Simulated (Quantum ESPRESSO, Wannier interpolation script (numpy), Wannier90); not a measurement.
# Co: cost and accuracy of the Hall conductivities, part 2 of 2

Aim: repeat the whole chain for Co with tighter settings, and see what each step buys.

Quantum ESPRESSO and Wannier90; PBE, plane waves, spinors with spin–orbit coupling; Wannier interpolation.

So far. Step 7 (The state with spin–orbit coupling, Quantum ESPRESSO): Against the run before, the free energy moves by -307 meV an atom.

### Step 8. Wannier90

Level of this step: PBE plane-wave DFT on spinors with spin-orbit coupling, PseudoDojo norm-conserving fully relativistic potentials; Wannier functions (Wannier90).

Wannier90 is run for this member, with no localisation steps.

w.win

```
num_wann = 36
num_bands = 74
exclude_bands = 1-16
dis_win_max = 65.72
dis_froz_max = 21.73
dis_num_iter = 100
dis_conv_tol = 1e-7
dis_mix_ratio = 0.8
num_iter = 0
conv_tol = 1e-6
conv_window = 4
num_print_cycles = 50
guiding_centres = true
spinors = true
spn_formatted = true
write_u_matrices = true
begin projections
f=0.333333,0.666667,0.250000:s;p;d
f=0.666667,0.333333,0.750000:s;p;d
end projections
begin unit_cell_cart
ang
 2.50740000 0.00000000 0.00000000
 -1.25370000 2.17147210 0.00000000
 0.00000000 0.00000000 4.06990000
end unit_cell_cart
begin atoms_frac
Co 0.33333333 0.66666667 0.25000000
Co 0.66666667 0.33333333 0.75000000
end atoms_frac
mp_grid = 6 6 4
begin kpoints
 0.0000000000 0.0000000000 0.0000000000
 0.0000000000 0.0000000000 0.2500000000
 0.0000000000 0.0000000000 0.5000000000
 ... (the rest of the uniform mesh)
end kpoints
```

Run with:

```
$ OMP_NUM_THREADS=1 mpirun -n 4 wannier90.x w > wannier90.out
```

Output:

```text
[excerpt: banners, tables of k-points and intermediate centres left out]
                                    SYSTEM
                                    ------
                              Lattice Vectors (Ang)
                    a_1     2.507400   0.000000   0.000000
                    a_2    -1.253700   2.171472   0.000000
                    a_3     0.000000   0.000000   4.069900
                   Unit Cell Volume:      22.15958  (Ang^3)
                        Reciprocal-Space Vectors (Ang^-1)
                    b_1     2.505857   1.446757  -0.000000
[...]
 All done: wannier90 exiting
```

This step gave:

| Item | Value |
| --- | --- |
| gauge-invariant spread | 20.08 Å² |
| diagonal spread | 0.01480 Å² |
| off-diagonal spread | 17.42 Å² |
| total spread | 37.51 Å² |

### Step 9. Sums over the zone

The same sums are made on Wannier90's model.

berry.in

```
seed = w
model = wannier90
reduce_mesh = true
fermi_energy = 18.72960
temperature = 300
threads = 4
electrons = 18
moments = 0.000 -0.000 1.770  -0.000 0.000 1.770
meshes = 42 42 28  90 90 60  132 132 88
outer_window = 9.59 65.72
frozen_window = 9.59 21.73
broadening = 0.1
plane = -0.0 -0.5 -0.5  0 1 0  0 0 1
plane_points = 61
node_window = 0.2
node_mesh = 14
```

Run with:

```
$ python berry.py berry.in
```

Output:

```text
Wannier interpolation of Berry-phase quantities

 bands 74, functions 36, k-points 144 (6 6 4), neighbours 8
 states in the outer window: 54 to 72; frozen: 20 to 24
 subspace: Omega_I = 20.0782 A^2 [...]; least singular value of the projections 2.57e-01; [...]; share on the trial orbitals 0.9777
 total spread 37.5110 A^2
   n      centre (A)                     spread (A^2)
   1    0.0000    1.4476    1.0175     1.7141
   2    0.0000    1.4476    1.0175     1.7197
   3    0.0000    1.4477    1.0175     1.7264
   4    0.0000    1.4477    1.0175     1.7423
   5    0.0000    1.4626    1.0175     1.6746
   6    0.0000    1.4771    1.0175     1.7002
[...]
sums are averaged over 24 operations of the point group (12 with time reversal)
 Fermi level of the model for 18 electrons at 300 K: 18.7427 eV (+13 meV from the typed one)
 model ready after 14 s

 anomalous Hall conductivity at the Fermi level (S/cm)
   mesh            T = 0: yz          zx          xy    |  T: yz          zx          xy       seconds   points summed
   42   42   28          0.0         0.0      -646.1  |         0.0         0.0      -499.1      33.0     49392
   90   90   60          0.0         0.0      -405.2  |         0.0         0.0      -498.6      20.4     31104
  132  132   88          0.0         0.0      -381.0  |         0.0         0.0      -501.8      59.7     89856
 mesh 42 42 28: spin Hall z:xy x:yz y:zx    -122.7    1271.5     -75.3; orbital    1681.9    2054.5    1968.9; Nernst   0.000   0.000  -0.620
 mesh 90 90 60: spin Hall z:xy x:yz y:zx    -115.5    1284.7    -136.5; orbital    1672.7    2045.0    1979.6; Nernst   0.000   0.000   0.123
 mesh 132 132 88: spin Hall z:xy x:yz y:zx    -118.8    1305.6    -100.3; orbital    1672.8    2045.3    1976.6; Nernst   0.000   0.000  -0.262
 largest part removed by the averaging on the shifted mesh 42 42 28 (noise of model and mesh): ahc 24, shc 68, ohc 36

 at the Fermi level, T = 300 K: states below 18.000, density of states 1.809 /eV a cell
 anomalous Nernst conductivity yz zx xy (A/(m K)):     0.000     0.000    -0.262
 plasma energies xx yy zz (eV):    6.106    6.106    6.370
 spin moment of the model (muB):    0.000    0.000    3.305
 orbital moment about the atoms (muB):   0.0000   0.0000   0.1887
 spin Hall conductivity ((hbar/e) S/cm); rows current, columns field
   x         0.0        0.0        0.0
             0.0        0.0     1305.6
             0.0      100.3        0.0
   y         0.0        0.0    -1305.6
             0.0        0.0        0.0
          -100.3        0.0        0.0
   z         0.0     -118.8        0.0
           118.8        0.0        0.0
             0.0        0.0        0.0
 orbital (atom-centred) Hall conductivity ((hbar/e) S/cm); rows current, columns field
   x         0.0        0.0        0.0
             0.0        0.0     2045.3
             0.0    -1976.6        0.0
   y         0.0        0.0    -2045.3
             0.0        0.0        0.0
          1976.6        0.0        0.0
   z         0.0     1672.8        0.0
         -1672.8        0.0        0.0
             0.0        0.0        0.0
[...]
curvature map on 61 x 61 points: largest |Omega| x y z (A^2)        0.2     1481.0     1421.0

 touching points of neighbouring bands within 0.2 eV: 40 found (10 s; the search isn't exhaustive)
    k (fractional)              lower band  E-EF (eV)  Chern number
  -0.0658  -0.0658  -0.2158       20       0.093 line or unresolved
   0.0046   0.0112   0.0026       20      -0.143 line or unresolved
   0.4108  -0.0591  -0.4504       18       0.135 line or unresolved
  -0.0591   0.4108  -0.4504       18       0.135 line or unresolved
  -0.3213   0.0000  -0.4872       18      -0.106 line or unresolved
   0.0000  -0.3214  -0.4872       18      -0.106 line or unresolved
   0.0652   0.0994   0.0000       20      -0.186 line or unresolved
  -0.3213   0.3213   0.4872       18      -0.106 line or unresolved
   0.3214  -0.3214   0.4872       18      -0.106 line or unresolved
   0.4434   0.0000  -0.4968       16       0.006 line or unresolved
   0.0000   0.4434  -0.4968       16       0.006       +1
   0.0710   0.0946   0.0000       20      -0.183 line or unresolved
  -0.3214   0.0000   0.4872       18      -0.106 line or unresolved
   0.0000  -0.3213   0.4872       18      -0.106 line or unresolved
  -0.4108   0.3518  -0.4504       18       0.135 line or unresolved
   0.3517  -0.4108  -0.4504       18       0.135 line or unresolved
   0.0658   0.0658   0.2158       20       0.093 line or unresolved
   0.1643  -0.1005   0.0000       20      -0.187 line or unresolved
  -0.1006   0.1642   0.0000       20      -0.187 line or unresolved
  -0.4108   0.0591   0.4504       18       0.135 line or unresolved
   0.0591  -0.4108   0.4504       18       0.135 line or unresolved
   0.1650  -0.0977   0.0000       20      -0.185 line or unresolved
  -0.0977   0.1650   0.0000       20      -0.185 line or unresolved
  -0.0658   0.1317   0.2158       20       0.093 line or unresolved
   0.1317  -0.0658   0.2158       20       0.093 line or unresolved
  -0.1661   0.0749   0.0000       20      -0.181 line or unresolved
   0.0749  -0.1661   0.0000       20      -0.181 line or unresolved
  -0.0724  -0.0934   0.0000       20      -0.182 line or unresolved
  -0.0934  -0.0724   0.0000       20      -0.182 line or unresolved
  -0.3214   0.3214  -0.4872       18      -0.106 line or unresolved
   0.3213  -0.3213  -0.4872       18      -0.106 line or unresolved
   0.0658  -0.1317   0.2158       20       0.093 line or unresolved
  -0.1317   0.0658   0.2158       20       0.093 line or unresolved
   0.3517  -0.4108   0.4504       18       0.135 line or unresolved
  -0.4108   0.3517   0.4504       18       0.135 line or unresolved
   0.0658   0.0658  -0.2158       20       0.093 line or unresolved
  -0.1033  -0.0601   0.0000       20      -0.190 line or unresolved
  -0.0601  -0.1033   0.0000       20      -0.190 line or unresolved
  -0.0033   0.0233   0.0000       21      -0.072 line or unresolved
  -0.2403   0.3499  -0.5000       17      -0.177 line or unresolved

 done after 144 s
```

The job ended after 2.4 min (4 threads; peak memory 0.59 GiB; 8.6 min of CPU time).

The model could not be held against a path, so its sums are not taken as properties.

Read from the output:

| Property | Result |
| --- | --- |
| least singular value of the projections | 0.2572 |

### Step 10. SCF on spinors, Quantum ESPRESSO

The chain is run anew with the cutoff, the self-consistent mesh, the Wannier mesh and the top of the frozen window raised together, so their effects aren't told apart.

Starting order: parallel moments, majority spin along (0.00, 0.00, 1.00).

scf.in

```
&control
  calculation = 'scf', prefix = 'w', outdir = './tmp', pseudo_dir = './pseudo'
/
&system
  ibrav = 0, nat = 2, ntyp = 1
  ecutwfc = 96
  occupations = 'smearing', smearing = 'fd', degauss = 0.003675
  nbnd = 55
  noncolin = .true., lspinorb = .true.
  starting_magnetization(1) = 0.159, angle1(1) = 0.0000, angle2(1) = 0.0000
/
&electrons
  conv_thr = 1e-09, mixing_beta = 0.4, mixing_mode = 'plain', electron_maxstep = 100
/
CELL_PARAMETERS angstrom
 2.50740000 0.00000000 0.00000000
 -1.25370000 2.17147210 0.00000000
 0.00000000 0.00000000 4.06990000
ATOMIC_SPECIES
 Co 1.0 Co.upf
ATOMIC_POSITIONS crystal
 Co 0.33333333 0.66666667 0.25000000
 Co 0.66666667 0.33333333 0.75000000
K_POINTS automatic
 12 12 7 0 0 0
```

Run with:

```
$ OMP_NUM_THREADS=1 mpirun -n 4 pw.x -nk 4 -in scf.in > scf.out
```

Output:

```text
[excerpt: banner, timings and solver notes left out]
[banner, memory and clock lines left out]
     bravais-lattice index     =            0
     lattice parameter (alat)  =       4.7383  a.u.
     unit-cell volume          =     149.5403 (a.u.)^3
     number of atoms/cell      =            2
     number of atomic types    =            1
     number of electrons       =        34.00
[...]
xc contribution           =    -112.10868172 Ry
     ewald contribution        =    -396.25135990 Ry
     total magnetization       =    -0.00     0.00     3.32 Bohr mag/cell
     absolute magnetization    =     3.68 Bohr mag/cell
     convergence has been achieved in  10 iterations
     XML data file, charge density, pseudopotentials, collected wavefunctions
                                        0.00s GPU  (     715 calls)
                                        0.00s GPU  (     715 calls)
[key lines of the parts left out:]
!    total energy              =    -612.06601214 Ry
the Fermi energy is    18.7422 ev
```

Wall time 70 s (4 MPI ranks); 4.7 min of CPU time.

This step gave:

- Fermi energy: 18.74 eV
- magnetization: 0, 0, 3.32 μB
- absolute magnetization: 3.68 μB

The run ends ferromagnetic, in the typed pattern.

Against the run before, the free energy moves by -26 meV an atom.

### Step 11. Wannier90

Wannier90 is run for this member, with no localisation steps.

Edit w.win of step 8 so:

```diff
@@ -4,3 +4,3 @@
 dis_win_max = 65.72
-dis_froz_max = 21.73
+dis_froz_max = 22.74
 dis_num_iter = 100
@@ -30,3 +30,3 @@
 end atoms_frac
-mp_grid = 6 6 4
+mp_grid = 8 8 4
 begin kpoints
```

Run with:

```
$ OMP_NUM_THREADS=1 mpirun -n 4 wannier90.x w > wannier90.out
```

Output:

```text
[excerpt: banners, tables of k-points and intermediate centres left out]
                                    SYSTEM
                                    ------
                              Lattice Vectors (Ang)
                    a_1     2.507400   0.000000   0.000000
                    a_2    -1.253700   2.171472   0.000000
                    a_3     0.000000   0.000000   4.069900
                   Unit Cell Volume:      22.15958  (Ang^3)
                        Reciprocal-Space Vectors (Ang^-1)
                    b_1     2.505857   1.446757  -0.000000
[...]
 All done: wannier90 exiting
```

Read from the output:

- gauge-invariant spread: 20.73 Å²
- diagonal spread: 0.02228 Å²
- off-diagonal spread: 18.30 Å²
- total spread: 39.05 Å²

Interpolated by postw90 (geninterp) along a path through the zone, the model misses the run's bands near the Fermi energy by 5.7 meV r.m.s. (68 meV at most).

### Step 12. Interpolation on dense meshes

The same sums are made on Wannier90's model.

berry.in

```
seed = w
model = wannier90
reduce_mesh = true
fermi_energy = 18.74216
temperature = 300
threads = 4
electrons = 18
moments = 0.000 -0.000 1.741  -0.000 0.000 1.741
meshes = 48 48 24  96 96 48  144 144 72
outer_window = 9.58 65.72
frozen_window = 9.58 22.74
broadening = 0.1
plane = -0.0 -0.5 -0.5  0 1 0  0 0 1
plane_points = 61
node_window = 0.2
node_mesh = 14
```

Run with:

```
$ python berry.py berry.in
```

Output:

```text
Wannier interpolation of Berry-phase quantities

 bands 74, functions 36, k-points 256 (8 8 4), neighbours 8
 states in the outer window: 54 to 72; frozen: 20 to 24
 subspace: Omega_I = 20.7290 A^2 [...]; least singular value of the projections 2.57e-01; [...]; share on the trial orbitals 0.9757
 total spread 39.0468 A^2
   n      centre (A)                     spread (A^2)
   1    0.0000    1.4476    1.0175     1.7910
   2    0.0000    1.4476    1.0175     1.8261
   3    0.0000    1.4477    1.0175     1.7707
   4    0.0000    1.4477    1.0175     1.8130
   5    0.0000    1.4743    1.0175     1.7800
   6    0.0000    1.4686    1.0175     1.8068
[...]
sums are averaged over 24 operations of the point group (12 with time reversal)
 Fermi level of the model for 18 electrons at 300 K: 18.7499 eV (+8 meV from the typed one)
 model ready after 18 s

 anomalous Hall conductivity at the Fermi level (S/cm)
   mesh            T = 0: yz          zx          xy    |  T: yz          zx          xy       seconds   points summed
   48   48   24          0.0         0.0      -376.5  |         0.0         0.0      -455.6      36.7     55296
   96   96   48          0.0         0.0      -358.2  |         0.0         0.0      -506.9      23.1     34048
  144  144   72          0.0         0.0      -463.9  |         0.0         0.0      -476.2      61.9     94720
 mesh 48 48 24: spin Hall z:xy x:yz y:zx     -99.8    1112.2    -135.9; orbital    1695.6    1986.3    1957.8; Nernst   0.000   0.000  -0.182
 mesh 96 96 48: spin Hall z:xy x:yz y:zx    -110.2    1125.7    -112.8; orbital    1688.3    1995.9    1963.7; Nernst   0.000   0.000  -0.212
 mesh 144 144 72: spin Hall z:xy x:yz y:zx    -105.9    1114.0    -117.1; orbital    1691.8    1989.4    1956.7; Nernst   0.000   0.000   0.081
 largest part removed by the averaging on the shifted mesh 48 48 24 (noise of model and mesh): ahc 18, shc 21, ohc 26

 at the Fermi level, T = 300 K: states below 18.000, density of states 1.799 /eV a cell
 anomalous Nernst conductivity yz zx xy (A/(m K)):     0.000     0.000     0.081
 plasma energies xx yy zz (eV):    6.104    6.104    6.340
 spin moment of the model (muB):    0.000    0.000    3.281
 orbital moment about the atoms (muB):   0.0000   0.0000   0.1862
 spin Hall conductivity ((hbar/e) S/cm); rows current, columns field
   x         0.0        0.0        0.0
             0.0        0.0     1114.0
             0.0      117.1        0.0
   y         0.0        0.0    -1114.0
             0.0        0.0        0.0
          -117.1        0.0        0.0
   z         0.0     -105.9        0.0
           105.9        0.0        0.0
             0.0        0.0        0.0
 orbital (atom-centred) Hall conductivity ((hbar/e) S/cm); rows current, columns field
   x         0.0        0.0        0.0
             0.0        0.0     1989.4
             0.0    -1956.7        0.0
   y         0.0        0.0    -1989.4
             0.0        0.0        0.0
          1956.7        0.0        0.0
   z         0.0     1691.8        0.0
         -1691.8        0.0        0.0
             0.0        0.0        0.0
[...]
curvature map on 61 x 61 points: largest |Omega| x y z (A^2)        0.0      233.6      142.6

 touching points of neighbouring bands within 0.2 eV: 40 found (15 s; the search isn't exhaustive)
    k (fractional)              lower band  E-EF (eV)  Chern number
  -0.4110   0.3559   0.4465       18       0.142 line or unresolved
   0.3559  -0.4110   0.4465       18       0.142 line or unresolved
  -0.0611  -0.0611  -0.2041       20       0.060       -1
  -0.3211   0.0000  -0.4900       18      -0.106 line or unresolved
   0.0000  -0.3211  -0.4900       18      -0.106 line or unresolved
   0.0843   0.0822   0.0000       20      -0.194 line or unresolved
  -0.0007   0.4390  -0.4989       16      -0.015 line or unresolved
   0.4390  -0.0007  -0.4989       16      -0.015 line or unresolved
   0.0892   0.0770   0.0000       20      -0.194 line or unresolved
   0.0043   0.0097   0.0000       20      -0.152 line or unresolved
   0.0097   0.0042   0.0000       20      -0.152 line or unresolved
   0.3211  -0.3211  -0.4900       18      -0.106 line or unresolved
  -0.3211   0.3211  -0.4900       18      -0.106 line or unresolved
   0.0611   0.0611   0.2041       20       0.060       +1
  -0.3559  -0.0551  -0.4465       18       0.142 line or unresolved
  -0.0551  -0.3559  -0.4465       18       0.142 line or unresolved
   0.0143  -0.0081   0.0000       20      -0.152 line or unresolved
  -0.0821   0.1664   0.0000       20      -0.194 line or unresolved
   0.1664  -0.0821   0.0000       20      -0.194 line or unresolved
  -0.0183   0.0221   0.0000       21      -0.081 line or unresolved
   0.0611  -0.1223   0.2041       20       0.060       +1
  -0.1223   0.0611   0.2040       20       0.060 line or unresolved
  -0.1664   0.0855   0.0000       20      -0.194 line or unresolved
   0.0856  -0.1664   0.0000       20      -0.194 line or unresolved
   0.1223  -0.0611   0.2041       20       0.060 line or unresolved
  -0.0611   0.1223   0.2041       20       0.060       +1
   0.0198   0.0013   0.0000       21      -0.081 line or unresolved
  -0.0969  -0.0681   0.0000       20      -0.198 line or unresolved
  -0.0681  -0.0969   0.0000       20      -0.198 line or unresolved
   0.0019   0.0195   0.0000       21      -0.081 line or unresolved
  -0.0831  -0.0834   0.0000       20      -0.194 line or unresolved
   0.0000   0.3211  -0.4900       18      -0.106 line or unresolved
   0.3211   0.0000  -0.4900       18      -0.106 line or unresolved
   0.0165  -0.3341   0.5000       17      -0.136 line or unresolved
  -0.3341   0.0165  -0.5000       17      -0.136 line or unresolved
   0.4399   0.0178  -0.5000       17       0.098 line or unresolved
   0.0178   0.4399   0.5000       17       0.098 line or unresolved
   0.4791  -0.0412  -0.5000       17       0.192 line or unresolved
  -0.0412   0.4791  -0.5000       17       0.192 line or unresolved
   0.2505   0.0947  -0.5000       17      -0.174 line or unresolved

 done after 164 s
```

Wall time 2.7 min (4 threads); peak memory 0.88 GiB.

The model follows the run's bands within 1.5 eV of the Fermi energy to 5.7 meV r.m.s. and 68 meV at worst, inside the 50 and 400 meV that were set as limits.

On the meshes from coarse to fine the Hall conductivity along the spin axis at 300 K reads -456, -507 and -476 S/cm. The last step changes it by about 6 %.

On the meshes from coarse to fine the spin Hall component z:xy at 300 K reads -100, -110 and -106 (hbar/e) S/cm. The last step changes it by about 4 %.

### Step 13. Summary of results

```json
{"comparison": "none obtained"}
```

**Reading.** Fewer than two runs gave values that stand (979.6 eV, SCF 8×8×4, Wannier 5×5×3: the model could not be checked on a path and 1115.7 eV, SCF 10×10×5, Wannier 6×6×4: the model could not be checked on a path), so the series gives no comparison.

[Logs and program files are shortened in this print: banners, set-up blocks, solver, clock and traceback lines can be left out without a mark of their own.]

[Logs are printed without paths, hosts, clocks, repeated set-up lines and the standing remarks that a program may print on its own settings, such as how far it seeks lower states.]

[Hosts, paths, dates, database ids (printed as entryN), source tags and the programs' standing remarks are cut or masked in the printed files.]

[Where a cell is said to come from a database of computed structures, the database is the Materials Project.]

[Lattice constants of own cells that a recipe calls measured were typed without a cited source.]

[This study's Quantum ESPRESSO runs used version 7.5.]
